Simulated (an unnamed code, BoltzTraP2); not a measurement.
# CdCl2: band edges, effective masses and transport

Wanted: the gap, valleys, effective masses and constant-relaxation-time transport of CdCl2.

Main program and level: unnamed code; DFT PBEsol, scalar-relativistic, plane waves, PAW.

## Step 1: Starting point

The structure is tetragonal, space group P-4m2 (No. 115). The conventional cell has a = 4.077 Å, b = 4.077 Å, c = 5.347 Å, α = 90.00°, β = 90.00°, γ = 90.00°. Cd has 4 Cl at 2.49 Å nearest. Nearest to Cl lie 2 Cd at 2.49 Å. Farther neighbours and most contacts between anions are not listed.

## Step 2: A first look on a coarse mesh

A cheap first run: it tells metal from semiconductor and sets the mesh and the occupations of what follows.

Contents of input.yaml:

```yaml
crystal:
  lattice:
    - [4.077076, 0.0, 0.0]
    - [0.0, 4.077076, 0.0]
    - [0.0, 0.0, 5.346556]
  atoms:
    - { symbol: Cd, position: [0.5, 0.5, 0.5] }
    - { symbol: Cl, position: [0.0, 0.5, 0.231149] }
    - { symbol: Cl, position: [0.5, 0.0, 0.768851] }
kpoints:
  mp_grid: { grid: [4, 4, 4] }
hamiltonian:
  xc: pbesol
scf:
  occupations: { method: gaussian, width: 0.1 }
output:
  forces: true
  stress: true
  eigenvalues: true
```

Launch:

```console
dft run input.yaml --threads 2 --pin off --max-ram 5120MiB --backend cpu --events-out ev --progress --plain --runs-dir out
```

Numbers of over 12 decimals in the logs are rounded to 6 here.

Output:

```text
Engine: dft, aarch64-unknown-linux-gnu
Pseudopotentials: kind: paw
Pseudopotential: Cd, paw, valence charge 20, recommended cutoff 420 eV (normal), Cd.paw
Pseudopotential: Cl, paw, valence charge 7, recommended cutoff 420 eV (normal), Cl.paw
Functional definition: PBEsol
  exchange = pbesol_x
  correlation = pbesol_c
Crystal: 3 atoms, lattice volume = 88.873 Å³
Basis set: ecut = 420 eV, 1753 PW (Γ), exchange–correlation on 60×60×72 points (8 copies of the dense FFT grid, shifted against one another)
Bands: 21, of which v1, the nominal top of the filled ones, is band 17 counted from 1 (16 counted from 0)
Symmetry: 8 space group operations
Space group: P-4m2 (ITA 115), of the structure as read, at distance tolerance 4.5e-5 Å
k-points: 18 of 64 (time reversal used)
Non-local potential: Cd, projectors of the file, l = 0: 3, l = 1: 2, l = 2: 2, l = 3: 1
Non-local potential: Cl, projectors of the file, l = 0: 2, l = 1: 2, l = 2: 2
PAW form: soft (Blöchl's): semilocal exchange-correlation on the pseudo side does not see the compensation charge
PAW frozen core: Cd, regenerated for the run's functional, and the local potential with it (the file was generated under x = pbe(κ = 0.804, μ = 0.219515), c = pbe(β = 0.066725))
PAW frozen core: Cl, regenerated for the run's functional, and the local potential with it (the file was generated under x = pbe(κ = 0.804, μ = 0.219515), c = pbe(β = 0.066725))
PAW one-centre angular grid: Cd, 590 points (default); XC on 64 Gauss nodes
PAW one-centre angular grid: Cl, 110 points (default); XC on 64 Gauss nodes
Initial density: superposition of atomic densities (neutral atoms: chi_scale 0, normalization atom), corrected by the library's trained network
Initial wavefunctions: pseudopotential atomic-orbital guess
Functional: x = pbesol(κ = 0.804, μ = 0.123457), c = pbesol(β = 0.046)
SCF iter   1: F=—  HF=-10308.675379 eV  |F-HF|=—  |Δ(HF+E_count)|=         —  Δρ=3.80e-3  dr2=1.60e-2  ethr=1.77e-3  ⟨swp⟩=5.4  Hψ=1765  notcnv=0
preconditioner: auto → Resta (q_TF=auto, 2.325 Å⁻¹)  ε∞=3.7  [insulator: Δε(μ)=2.854 eV  Ē_g=12.191 eV  σ=0.100 eV  W_gap=1.00  n_scr=18 (ndim 8)  ℏωp=20.1 eV  f_vac=0.191  D(μ)=0.00/eV (n_scr^D=0)  ε∞_Penn≈3.7]
SCF iter   2: F=—  HF=-10308.671810 eV  |F-HF|=—  |Δ(HF+E_count)|=   3.57e-3  Δρ=1.44e-3  dr2=2.41e-3  ethr=4.71e-5  ⟨swp⟩=2.6  Hψ=758  notcnv=0
SCF iter   3: F=—  HF=-10308.671289 eV  |F-HF|=—  |Δ(HF+E_count)|=   5.21e-4  Δρ=3.55e-4  dr2=8.95e-5  ethr=7.09e-6  ⟨swp⟩=2.1  Hψ=495  notcnv=0
SCF iter   4: F=—  HF=-10308.671306 eV  |F-HF|=—  |Δ(HF+E_count)|=   1.76e-5  Δρ=1.21e-4  dr2=2.01e-5  ethr=2.63e-7  ⟨swp⟩=2.4  Hψ=592  notcnv=0
SCF iter   5: F=—  HF=-10308.671316 eV  |F-HF|=—  |Δ(HF+E_count)|=   9.42e-6  Δρ=3.66e-5  dr2=1.60e-6  ethr=5.90e-8  ⟨swp⟩=2.4  Hψ=586  notcnv=0
SCF iter   6: F=—  HF=-10308.671319 eV  |F-HF|=—  |Δ(HF+E_count)|=   3.56e-6  Δρ=1.48e-5  dr2=1.99e-7  ethr=4.69e-9  ⟨swp⟩=2.0  Hψ=612  notcnv=0
SCF iter   7: F=-10308.671320 eV  HF=-10308.671320 eV  |F-HF|=1.88e-8  |Δ(HF+E_count)|=   3.40e-7  Δρ=3.37e-6  dr2=1.41e-8  ethr=2.94e-10  ⟨swp⟩=5.3  Hψ=1686  notcnv=0
SCF 1 converged in 7 iterations: F = -10308.671320 eV  dr2 = 1.41e-8
  greatest PAW one-centre occupation: 1.000 electrons in one spin orbital (limit 2), on the Cd atom at site 0 (counted from 0), in its partial waves of l = 0
SCF converged after 7 iterations
Free energy (F): -10308.671320 eV
Harris-Foulkes:  -10308.671320 eV  (|F-HF|=1.88e-8)
Internal energy: -10308.671320 eV  (E = F + TS)
E sigma→0 (E₀):  -10308.671320 eV
Fermi energy:    3.481710 eV
--- Per-component energies (eV) ---
  E_band       = -629.944518
  E_kinetic    = 824.294490
  E_local      = -5138.601696  (includes V_loc(G=0)·N_el)
  E_nonlocal   = 96.026024
  E_hartree    = 2292.701677
  E_xc         = -385.134671
  E_vxc        = -460.706935  (∫ρ·V_xc dr)
  E_paw        = -5298.799354  (= ΣΔE_a)
  E_vpaw       = -536.364600  (= ΣTr[D̂ρ^β])
  E_aug_tail   = 0.000201  (compensation charges beyond the density's cutoff)
  E_ewald      = -2699.656813
  E_core_change = 0.498824  (= ΣΔE_core)
  E_smearing   = -0.000000  (= −TS)
  E_closure    = -0.000000  (closes the sum)
  Σ components = -10308.671320   (vs F -10308.671320, Δ=0.00e0)
--- Forces (eV/Å), atoms counted from 1 ---
  atom   1  Cd    -0.00000000     0.00000000     0.00000000
  atom   2  Cl     0.00000000     0.00000000     0.17852293
  atom   3  Cl     0.00000000     0.00000000    -0.17852293
  max |Σ_I F_I| component: 8.67e-18 eV/Å
--- Stress (GPa, compression-positive) ---
       -1.122911       0.000000      -0.000000
        0.000000      -1.122911       0.000000
       -0.000000       0.000000      -0.815979
  P = ⅓ Tr σ = -1.0206 GPa (-10.206 kbar)
--- Band table (eV; the first three rows and the last of 18) ---
  k-point 0: bands = [... 13 lower, 0.7082, 1.9373, 2.0232, 2.0232, 4.9379, 7.9592, 10.1872, 11.5030]
  k-point 1: bands = [... 13 lower, 0.8330, 1.5571, 1.8843, 1.8843, 5.5927, 8.0142, 10.4918, 11.5769]
  k-point 2: bands = [... 13 lower, 1.0032, 1.2126, 1.7001, 1.7001, 6.3631, 7.8531, 11.1715, 11.6235]
  k-point 17: bands = [... 13 lower, 0.6225, 0.6225, 0.9273, 1.3310, 8.0849, 9.5511, 9.5511, 11.9896]
```

It took 1.8 s on 2 threads of Arm Neoverse V2, shared host; peak memory 0.33 GiB.

Reading the cycles: dr2 is the Hartree energy of the density residual (eV), the measure of convergence; HF is the Harris–Foulkes estimate of the energy, which meets the free energy F at convergence.

A gap read on the k-mesh alone can miss the band edges.

Numbers from this step:

* free energy: -10308.6713 eV
* pressure: -1.021 GPa
* energy per atom: -3436.2238 eV
* volume per atom: 29.62 Å³
* VBM k: 0, 0, 0
* CBM k: 0, 0, 0
* gap on the ground-state mesh: 2.915 eV
* direct gap on the ground-state mesh: 2.915 eV

Force by atom:

| atom | x (eV/Å) | y (eV/Å) | z (eV/Å) | size |
| --- | --- | --- | --- | --- |
| Cd1 | 0.000 | 0.000 | 0.000 | 0.000 |
| Cl2 | 0.000 | 0.000 | 0.179 | 0.179 |
| Cl3 | 0.000 | 0.000 | -0.179 | 0.179 |

The cell starts stretched (-1.0 GPa), and the mesh shows a gap of 2.91 eV.

## Step 3: Relaxing the structure

Gaps and masses hang on the geometry, which is therefore relaxed at this level first.

input.yaml, the sections that differ from step 2:

```yaml
kpoints:
  mp_grid: { grid: [6, 6, 4] }
scf:
  occupations: { method: gaussian, width: 0.02 }
output:
  forces: true
  stress: true
  eigenvalues: true
  write_density: true
  write_potential: true
  elf: true
  volumetric_format: npy
relax:
  adjacent_minimum: "off"
  f_tol: 0.005
  max_steps: 80
  cell: { stress_tol: 0.05 }
# crystal, hamiltonian: as in step 2
```

Output:

```text
[...]
Crystal: 3 atoms, lattice volume = 88.873 Å³
Basis set: ecut = 420 eV, 1753 PW (Γ), exchange–correlation on 60×60×72 points (8 copies of the dense FFT grid, shifted against one another)
Bands: 21, of which v1, the nominal top of the filled ones, is band 17 counted from 1 (16 counted from 0)
Symmetry: 8 space group operations
[...]
k-points: 30 of 144 (time reversal used)
[...]
SCF iter   1: F=—  HF=-10308.678546 eV  |F-HF|=—  |Δ(HF+E_count)|=         —  Δρ=3.85e-3  dr2=1.65e-2  ethr=1.77e-3  ⟨swp⟩=6.2  Hψ=3073  notcnv=0
[...]
SCF iter   7: F=-10308.674363 eV  HF=-10308.674363 eV  |F-HF|=1.83e-8  |Δ(HF+E_count)|=   1.71e-7  Δρ=3.26e-6  dr2=1.39e-8  ethr=2.94e-10  ⟨swp⟩=9.2  Hψ=4261  notcnv=0
SCF 1 converged in 7 iterations: F = -10308.674363 eV  dr2 = 1.39e-8
[...]
relax step   1: F+E_penalty+E_count = -10308.67436278 eV  Δ(F+E_penalty+E_count) = +0.000e0 eV  max|allowed force component| = 1.802e-1 eV/Å  Δτ_max = 0.0000 Å  P = -1.037 GPa  Ω = 88.873 Å³  (7 SCF iters, dr2 threshold 1.00e-7 eV, accepted)
Crystal: 3 atoms, lattice volume = 87.763 Å³
Basis set: ecut = 420 eV, 1721 PW (Γ), exchange–correlation on 60×60×72 points (8 copies of the dense FFT grid, shifted against one another)
[...]
iter 1 solved again at ethr=2.47e-6 eV; its pass at ethr=3.10e-3 eV (dr2=8.40e-4 eV) is discarded
[...]
SCF iter   5: F=-10308.683343 eV  HF=-10308.683343 eV  |F-HF|=1.09e-7  |Δ(HF+E_count)|=   9.49e-7  Δρ=8.20e-6  dr2=9.22e-8  ethr=8.82e-10  ⟨swp⟩=9.5  Hψ=4499  notcnv=0
SCF 2 converged in 5 iterations: F = -10308.683343 eV  dr2 = 9.22e-8
relax step   2: F+E_penalty+E_count = -10308.68334338 eV  Δ(F+E_penalty+E_count) = -8.981e-3 eV  max|allowed force component| = 2.553e-2 eV/Å  Δτ_max = 0.0243 Å  P = -0.011 GPa  Ω = 87.763 Å³  energy of the carried Pulay correction = +9.915e-5 eV  (5 SCF iters, dr2 threshold 3.00e-7 eV, accepted)
Crystal: 3 atoms, lattice volume = 87.335 Å³
Basis set: ecut = 420 eV, 1705 PW (Γ), exchange–correlation on 60×60×72 points (8 copies of the dense FFT grid, shifted against one another)
[...]
SCF iter   5: F=-10308.684404 eV  HF=-10308.684404 eV  |F-HF|=6.17e-8  |Δ(HF+E_count)|=   1.95e-7  Δρ=8.11e-6  dr2=5.84e-8  ethr=3.94e-10  ⟨swp⟩=9.1  Hψ=4488  notcnv=0
SCF 3 converged in 5 iterations: F = -10308.684404 eV  dr2 = 5.84e-8
relax step   3: F+E_penalty+E_count = -10308.68440377 eV  Δ(F+E_penalty+E_count) = -1.060e-3 eV  max|allowed force component| = 1.672e-2 eV/Å  Δτ_max = 0.0059 Å  P = +0.040 GPa  Ω = 87.335 Å³  energy of the carried Pulay correction = +1.377e-4 eV  (5 SCF iters, dr2 threshold 1.34e-7 eV, accepted)
[...]
relax step   4: F+E_penalty+E_count = -10308.68556866 eV  Δ(F+E_penalty+E_count) = -1.165e-3 eV  max|allowed force component| = 3.119e-3 eV/Å  Δτ_max = 0.0036 Å  P = +0.083 GPa  Ω = 87.049 Å³  energy of the carried Pulay correction = +1.637e-4 eV  (5 SCF iters, dr2 threshold 1.21e-7 eV, accepted)
[...]
relax step   5: F+E_penalty+E_count = -10308.68606917 eV  Δ(F+E_penalty+E_count) = -5.005e-4 eV  max|allowed force component| = 5.160e-3 eV/Å  Δτ_max = 0.0071 Å  P = +0.088 GPa  Ω = 87.434 Å³  energy of the carried Pulay correction = +1.288e-4 eV  (5 SCF iters, dr2 threshold 5.22e-8 eV, accepted)
[...]
relax step   6: F+E_penalty+E_count = -10308.68671525 eV  Δ(F+E_penalty+E_count) = -6.461e-4 eV  max|allowed force component| = 1.563e-3 eV/Å  Δτ_max = 0.0220 Å  P = +0.067 GPa  Ω = 88.765 Å³  energy of the carried Pulay correction = +9.628e-6 eV  (6 SCF iters, dr2 threshold 2.84e-8 eV, accepted)
[...]
relax step   7: F+E_penalty+E_count = -10308.68683114 eV  Δ(F+E_penalty+E_count) = -1.159e-4 eV  max|allowed force component| = 7.050e-4 eV/Å  Δτ_max = 0.0117 Å  P = +0.022 GPa  Ω = 89.581 Å³  energy of the carried Pulay correction = -6.256e-5 eV  (6 SCF iters, dr2 threshold 1.50e-8 eV, accepted)
[...]
relax step   8: F+E_penalty+E_count = -10308.68682523 eV  Δ(F+E_penalty+E_count) = +5.918e-6 eV  max|allowed force component| = 2.806e-4 eV/Å  Δτ_max = 0.0043 Å  P = +0.001 GPa  Ω = 89.900 Å³  energy of the carried Pulay correction = -9.058e-5 eV  (8 SCF iters, accepted)
Basis set: ecut = 420 eV, 1763 PW (Γ), exchange–correlation on 54×54×80 points (8 copies of the dense FFT grid, shifted against one another)
[...]
SCF iter   5: F=-10308.686894 eV  HF=-10308.686894 eV  |F-HF|=3.64e-12  |Δ(HF+E_count)|=  2.98e-10  Δρ=8.71e-8  dr2=4.64e-12  ethr=1.00e-12  ⟨swp⟩=6.1  Hψ=2837  notcnv=0
SCF 9 converged in 5 iterations: F = -10308.686894 eV  dr2 = 4.64e-12
relax step   9: F+E_penalty+E_count = -10308.68689419 eV  Δ(F+E_penalty+E_count) = -6.896e-5 eV  max|allowed force component| = 2.682e-4 eV/Å  Δτ_max = 0.0000 Å  P = +0.001 GPa  Ω = 89.900 Å³  stress off target by 1.27e-3 GPa  SCF on the basis re-selected at this cell (its energy is not comparable with the rows above)  (5 SCF iters)
basis re-selected at this cell: Δ(F+E_penalty+E_count) = -6.896e-5 eV, ΔP = +0.000 GPa vs the last step (what re-selecting the basis moved, of the pressure what is left beyond the Pulay correction that the steps carried, after the strain that the cell walked since its last selection, with what the two solves' SCF thresholds leave and, on support functions, any second-order correction that the steps lacked; it is no measure of the basis error at this ecutwfc). The dense FFT grid was sized anew with the basis: this SCF ran on 27×27×40 points, the steps before it on 30×30×36, so part of this shift can come from that change (see relax.cell in the input reference). [rest of the remark cut]
SCF converged after 5 iterations
Free energy (F): -10308.686894 eV
[...]
Internal energy: -10308.686894 eV  (E = F + TS)
E sigma→0 (E₀):  -10308.686894 eV
Fermi energy:    3.456408 eV
[...]
--- Forces (eV/Å), atoms counted from 1 ---
  atom   1  Cd     0.00000000    -0.00000000     0.00000000
  atom   2  Cl    -0.00000000     0.00000000     0.00026821
  atom   3  Cl    -0.00000000     0.00000000    -0.00026821
  max |Σ_I F_I| component: 5.90e-17 eV/Å
--- Stress (GPa, compression-positive) ---
        0.001267      -0.000000      -0.000000
       -0.000000       0.001267      -0.000000
       -0.000000      -0.000000       0.000830
  P = ⅓ Tr σ = 0.0011 GPa (0.011 kbar)
--- Band table (eV; the first three rows and the last of 30) ---
  k-point 0: bands = [... 13 lower, 0.6827, 1.7909, 1.8950, 1.8950, 5.0178, 7.8683, 10.2529, 11.4923]
  k-point 1: bands = [... 13 lower, 0.7700, 1.4411, 1.7926, 1.7926, 5.5732, 7.8903, 10.4902, 11.6144]
  k-point 2: bands = [... 13 lower, 0.8785, 1.1017, 1.6692, 1.6692, 6.2140, 7.7666, 10.9972, 11.5656]
  k-point 29: bands = [... 13 lower, 0.5192, 0.5192, 0.8181, 1.0718, 8.1380, 9.2112, 9.2112, 11.8668]
--- Relaxed structure (8 steps of the walk, 8 accepted, 1 SCFs on fresh bases) ---
  F+E_penalty+E_count = -10308.68689419 eV   max|allowed force component| = 2.682e-4 eV/Å   (the final SCF, on the basis selected at the relaxed cell)
  cell:  # Å, volume = 89.8998 Å³
    - [3.986265, 0, 0]
    - [0, 3.986265, 0.0]
    - [0, 0.0, 5.657525]
  atoms:
    - { symbol: Cd, position: [0.5, 0.5, 0.5] }
    - { symbol: Cl, position: [0, 0.5, 0.242353] }
    - { symbol: Cl, position: [0.5, 0, 0.757647] }
```

Wall time 23 s (2 threads); peak memory 0.4 GiB; 45 s of CPU time.

The steps of the relaxation:

| step | energy less that of the first step (eV) | largest force component (eV/Å) | pressure (GPa) | volume (Å³) |
| --- | --- | --- | --- | --- |
| 1 | 0.0000 | 0.1802 | -1.04 | 88.87 |
| 2 | -0.0090 | 0.0255 | -0.01 | 87.76 |
| 3 | -0.0100 | 0.0167 | 0.04 | 87.34 |
| 4 | -0.0112 | 0.0031 | 0.08 | 87.05 |
| 5 | -0.0117 | 0.0052 | 0.09 | 87.43 |
| 6 | -0.0124 | 0.0016 | 0.07 | 88.77 |
| 7 | -0.0125 | 0.0007 | 0.02 | 89.58 |
| 8 | -0.0125 | 0.0003 | 0.00 | 89.90 |
| 9* | -0.0125 | 0.0003 | 0.00 | 89.90 |

Relaxation steps marked * repeat the geometry before them on a plane-wave basis chosen anew for their cell, so energy and pressure can jump there.

Forces are held to the 8 operations that the run works with; a distortion that breaks them can't arise in this run.

| conventional cell, symmetrised | before | after | change |
| --- | --- | --- | --- |
| a (Å) | 4.077 | 3.986 | -2.2 % |
| b (Å) | 4.077 | 3.986 | -2.2 % |
| c (Å) | 5.347 | 5.658 | +5.8 % |
| volume (Å³/atom) | 29.62 | 29.97 | +1.2 % |

The atoms that moved most (Å, as changes of fractional coordinates times the final cell):

| atom | dx | dy | dz | length |
| --- | --- | --- | --- | --- |
| Cl2 | 0.000 | 0.000 | 0.063 | 0.063 |
| Cl3 | 0.000 | 0.000 | -0.063 | 0.063 |

Final coordinates:

```xyz
3
Lattice="3.9863 0.0000 0.0000 0.0000 3.9863 0.0000 0.0000 0.0000 5.6575" Properties=species:S:1:pos:R:3 pbc="T T T"
Cd    1.9931    1.9931    2.8288
Cl    0.0000    1.9931    1.3711
Cl    1.9931    0.0000    4.2864
```

Numbers from this step:

```yaml
free_energy: -10308.6869 eV
pressure: 0.001121 GPa
energy_per_atom: -3436.2290 eV
volume_per_atom: 29.97 Å³
gap_on_the_ground_state_mesh: 3.123 eV
direct_gap_on_the_ground_state_mesh: 3.123 eV
```

Valence density in the ac plane at fractional y = 0.500, with atoms of Cd and Cl within 0.2 Å of it. It is the smooth field of the valence electrons, not physical close to the nuclei.

Values in e/Å³, 19 rows by 14 columns, each cell a mean:
```
 0  0  0  0  0  0  0  0  0  0  0  0  0  0
 0  0  0  0  0  0  0  0  0  0  0  0  0  0
 0  0  0  0  0  0  0  0  0  0  0  0  0  0
 0  0  0  0  0  0  0  0  0  0  0  0  0  0
 0  0  0  0  0  0  0  0  0  0  0  0  0  0
 0  0  0  0  0  0  0  0  0  0  0  0  0  0
 0  0  0  0  0  1  2  2  2  1  0  0  0  0
 0  0  0  0  1  3  7  9  6  2  1  0  0  0
 0  0  0  0  2  7 16 21 14  5  1  0  0  0
 0  0  0  0  2  8 18 23 16  5  1  0  0  0
 0  0  0  0  1  5 10 13  9  3  1  0  0  0
 1  1  1  0  1  1  3  4  3  1  0  1  1  1
 2  2  1  1  0  0  1  1  1  0  0  1  1  2
 0  1  2  1  0  0  0  0  0  0  0  1  2  1
 0  1  1  1  0  0  0  0  0  0  0  1  2  1
 2  2  1  1  0  0  0  0  0  0  0  1  1  2
 1  1  1  0  0  0  0  0  0  0  0  0  1  1
 0  0  0  0  0  0  0  0  0  0  0  0  0  0
 0  0  0  0  0  0  0  0  0  0  0  0  0  0
```
Columns run along a (4.0 Å), rows up along c (5.7 Å). Atoms in or near the plane, at fractional coordinates: Cd at (0.50, 0.50), Cl at (0.00, 0.24).

ELF in the ac plane at fractional y = 0.500, with atoms of Cd and Cl within 0.2 Å of it. It is the smooth field of the valence electrons, not physical close to the nuclei.

Ten even steps from '_' (0.00) to '@' (0.89), each cell a mean:
```
----..__________________..--
____________________________
____________________________
____________________________
____________......__________
________......::......______
______..::----==--::::..____
____....--==****++==::..____
::....::--**%%@@##++--......
++==::..--**%%@@%%++--..::==
%%##==::::++**##**==::::**##
@@@@%%==::--======::::++%%@@
##%%@@##--..::::::..==%%@@%%
--**@@%%++::......::**@@%%++
==**@@@@**::..__..==##@@%%++
%%@@@@%%**::______--##@@@@@@
@@@@@@%%++..______--**%%@@@@
@@@@%%**--________..==##%%@@
%%##++--..__________..==**##
```
Columns run along a (4.0 Å), rows up along c (5.7 Å). Atoms in or near the plane, at fractional coordinates: Cd at (0.50, 0.50), Cl at (0.00, 0.24).

Electrostatic potential energy in the ac plane at fractional y = 0.500, with atoms of Cd and Cl within 0.2 Å of it. With pseudopotentials it is smooth inside the atoms' cores, unlike the true potential.

Ten even steps from '0' (-45 eV) to '9' (9 eV), each cell a mean:
```
99999999999999
99999999999999
99999999999999
99999999999999
99999999999999
99999887889999
99988655578999
99986444457899
99975432346899
99975422346899
88886433446888
56787554567875
01588776788731
00278988898610
00279999998610
01589999999731
45799999999875
89999999999998
99999999999999
```
Columns run along a (4.0 Å; values clipped at the 3rd and 97th percentile), rows up along c (5.7 Å). Atoms in or near the plane, at fractional coordinates: Cd at (0.50, 0.50), Cl at (0.00, 0.24).

## Step 4: Tighter thresholds

The runs that follow take small differences, which need a base closer to rest than an ordinary relaxation gives.

Contents of input.yaml:

```yaml
crystal:
  lattice:
    - [3.9862648113, 0.0, 0.0]
    - [0.0, 3.9862648113, 0.0]
    - [0.0, 0.0, 5.6575248077]
  atoms:
    - { symbol: Cd, position: [0.5, 0.5, 0.5] }
    - { symbol: Cl, position: [0.0, 0.5, 0.2423533279] }
    - { symbol: Cl, position: [0.5, 0.0, 0.7576466721] }
kpoints:
  mp_grid: { grid: [6, 6, 4] }
hamiltonian:
  xc: pbesol
scf:
  occupations: { method: fixed }
output:
  forces: true
  stress: true
  eigenvalues: true
relax:
  adjacent_minimum: "off"
  f_tol: 0.001
  max_steps: 60
  cell: { stress_tol: 0.01 }
```

Output:

```text
[...]
Crystal: 3 atoms, lattice volume = 89.900 Å³
Basis set: ecut = 420 eV, 1763 PW (Γ), exchange–correlation on 54×54×80 points (8 copies of the dense FFT grid, shifted against one another)
Bands: 21, of which v1, the nominal top of the filled ones, is band 17 counted from 1 (16 counted from 0)
Symmetry: 8 space group operations
[...]
k-points: 30 of 144 (time reversal used)
[...]
--- Relaxed structure (1 steps of the walk, 1 accepted, 1 SCFs on fresh bases) ---
[...]
cell:  # Å, volume = 89.8998 Å³
    - [3.9862648113, 0.0, 0.0]
    - [0.0, 3.9862648113, 0.0]
    - [0.0, 0.0, 5.6575248077]
  atoms:
    - { symbol: Cd, position: [0.500000, 0.500000, 0.5] }
    - { symbol: Cl, position: [0.0, 0.500000, 0.2423533279] }
    - { symbol: Cl, position: [0.500000, 0.0, 0.757647] }
[key lines of the parts left out:]
SCF converged after 6 iterations
Free energy (F): -10308.686894 eV
Fermi energy:    1.894968 eV
P = ⅓ Tr σ = 0.0011 GPa (0.011 kbar)
```

Elapsed: 5.5 s, on 2 threads; peak memory 0.38 GiB; 11 s of CPU time.

Little changed from the start: no atom moved by 0.005 Å and no cell edge by 0.1 %.

(Continued in part 2 of 3.)

[Launcher and loader lines and one remark on files are left out of these logs.]

[Logs are printed without paths, hosts, clocks, repeated set-up lines and the standing remarks that a program may print on its own settings, such as how far it seeks lower states.]

[Hosts, paths, dates, database ids (printed as entryN), source tags and the programs' standing remarks are cut or masked in the printed files.]
